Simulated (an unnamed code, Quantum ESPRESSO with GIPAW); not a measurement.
# Assigning the 17O lines of K2CO3

The values are calculated: DFT, PBE, plane-wave PAW (pslibrary 1.0.0 recipes), scalar-relativistic, GIPAW shieldings (Quantum ESPRESSO with GIPAW, a patched development version); field gradients by the unnamed code. Shieldings are without the macroscopic shape term, which is common to all sites.

```cif
data_structure
_symmetry_space_group_name_H-M 'P 1'
_symmetry_Int_Tables_number 1
_cell_length_a 5.7143
_cell_length_b 5.7143
_cell_length_c 7.0180
_cell_angle_alpha 93.371
_cell_angle_beta 93.371
_cell_angle_gamma 120.454
_cell_volume 196.15
loop_
_atom_site_label
_atom_site_type_symbol
_atom_site_fract_x
_atom_site_fract_y
_atom_site_fract_z
_atom_site_occupancy
K1 K 0.00000 0.00000 0.50000 1
K2 K 0.00000 0.00000 0.00000 1
K3 K 0.33200 0.66800 0.25000 1
K4 K 0.66800 0.33200 0.75000 1
O5 O 0.57300 0.78300 0.70700 1
O6 O 0.21700 0.42700 0.79300 1
O7 O 0.42700 0.21700 0.29300 1
O8 O 0.78300 0.57300 0.20700 1
O9 O 0.20200 0.79800 0.75000 1
O10 O 0.79800 0.20200 0.25000 1
C11 C 0.33300 0.66700 0.75000 1
C12 C 0.66700 0.33300 0.25000 1
```

The cell is an entry of the Crystallography Open Database; it need not be the form that is stable at ambient conditions.

The O sites:

| site | atom no. | atoms in cell | site symmetry | surroundings | bonds (Å) |
| --- | --- | --- | --- | --- | --- |
| O(1) | 5 | 4 | 1 | bound to CK5 | 1.25 to 3.31 |
| O(2) | 9 | 2 | 2 | bound to CK4 | 1.30 to 2.86 |

The lines to be assigned:

| line | σ_iso (ppm) | relative area | span (ppm) | skew | \|C_Q\| (MHz) | η_Q |
| --- | --- | --- | --- | --- | --- | --- |
| A | 76.9 | 2 | 203.9 | 0.09 | 7.05 | 0.81 |
| B | 65.5 | 1 | 184.2 | -0.22 | 7.17 | 0.98 |

Simulated spectrum: 17O fast MAS, 9.4 T (54.3 MHz), central transition to second order, lines broadened by 4.3 ppm; the axis counts ppm from the isotropic position of the most shielded site, as −Δσ; rigid lattice, with dipolar and J couplings and satellite transitions left out.

offset (ppm), intensity and a bar:
```
       41       0.00 
       30       0.00 
       18       0.00 
        7       0.08 ##
       -3       0.23 #######
      -15       0.27 ########
      -26       0.29 #########
      -36       0.30 #########
      -47       0.33 ##########
      -59       0.35 ##########
      -69       0.38 ###########
      -80       0.41 ############
      -92       0.47 ##############
     -103       0.54 ################
     -113       0.69 #####################
     -118       0.83 #########################
     -124       0.76 #######################
     -136       0.93 ############################
     -144       1.00 ##############################
     -146       0.95 #############################
     -157       0.49 ###############
     -169       0.30 #########
     -179       0.26 ########
     -190       0.25 #######
     -201       0.23 #######
     -213       0.21 ######
     -223       0.20 ######
     -234       0.19 ######
     -246       0.18 #####
     -256       0.16 #####
     -267       0.10 ###
     -279       0.09 ###
     -289       0.04 #
     -300       0.00 
     -311       0.00 
     -322       0.00
```

Most prominent maxima (ppm: height): -118: 0.83, -144: 1.00.

**Question.** Which site gives which line?

By the calculation: A is O(1) (bound to CK5); B is O(2) (bound to CK4). The areas settle A and B, whose multiplicities are unique.

Wall times in the study that this comes from, which may hold more runs than are used here (PBE, K2CO3, 12 atoms), on shared hosts:

| program | run | k-mesh | cutoff | hardware | wall time |
| --- | --- | --- | --- | --- | --- |
| unnamed code | SCF and fields at the nuclei | 4×4×3 | 420 eV | 4 threads of Arm Neoverse V2 | 2.3 s |

Each time is that of one step. Some steps read the files of earlier runs, which need not all be listed here.

[Banner, clock, file and message-heading lines were taken out of the pw.x and gipaw.x logs.]

[Logs are printed without paths, hosts, clocks, repeated set-up lines and the standing remarks that a program may print on its own settings, such as how far it seeks lower states.]

[Hosts, paths, dates, database ids (printed as entryN), source tags and the programs' standing remarks are cut or masked in the printed files.]

[This study's Quantum ESPRESSO runs used a patched development version (8.0dev).]
